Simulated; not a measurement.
**A frame of liquid (K,Li)2CO3 from 1100 K (108 atoms): geometry optimisation**

The cell holds 108 atoms: 18 C, 54 O, 14 K and 22 Li. Its edges and angles: a = 11.691 Å, b = 11.691 Å, c = 11.691 Å, α = 90.0°, β = 90.0°, γ = 90.0°. 14 K+, 22 Li+, 18 CO3 2- placed at random, at 1.85 g/cm^3; overlaps pushed apart, then 10 ps at 1500 K with harmonic planar carbonate ions with charges +1 on C and -1 on O; Joung-Cheatham ions (J. Phys. Chem. B 112, 9020 (2008)); charges of ions scaled by 0.8. Snapshot after 20 ps at 1100 K and fixed volume. The density is a measured one.; then relaxed.

| Property | Result |
| --- | --- |
| method | Kohn-Sham DFT, PBE, PAW (set soft_2), plane waves (and 1 further level or step) |
| program | unnamed code |
| settings of one run | cutoff 420 eV, 1×1×1 k-mesh, Gaussian occupations, smearing width 0.025 eV, threads 4, repeats 1×1×1 |
| cost | 4 runs, 13 min in all on 4 threads of Arm Neoverse V1, shared host (the runs of this entry) |
| notes | One k-point samples the zone, so gaps and level spacings can miss the band edges. The program’s warnings: xc potential rough in thin density. The highest filled and lowest empty levels differ by 3.57 eV (at Γ alone); a semilocal functional tends to put such gaps too low. In a disordered cell it changes from sample to sample and from frame to frame. Only the Γ point is sampled, in a cell whose shortest periodic width is 12 Å. |
| energy change in the relaxation | -248.4 meV/atom |
| r.m.s. displacement | 0.845 Å |
| largest displacement | 2.647 Å |
| free energy per atom | -567.1519 eV/atom |
| pressure | -0.009015 GPa |
| r.m.s. force component | 0.00664 eV/Å |
| spacing of highest filled and lowest empty level | 3.567 eV |
| wall time of the 4 DFT runs | 13 min |

Relaxation lowers the energy by 248 meV/atom and moves atoms by 0.84 Å r.m.s.; the r.m.s. force component goes from 2.7 to 0.0066 eV/Å, the pressure goes from 6.7 to -0.0090 GPa, and the gap from 1.83 to 3.57 eV. By the final cutoffs 27 of 202 bonded pairs parted and 52 joined. First to last step the energy falls by 26.825 eV; the largest move, 2.65 Å, is that of Li101.

[Hosts, paths, dates, database ids (printed as entryN), source tags and the programs' standing remarks are cut or masked in the printed files.]
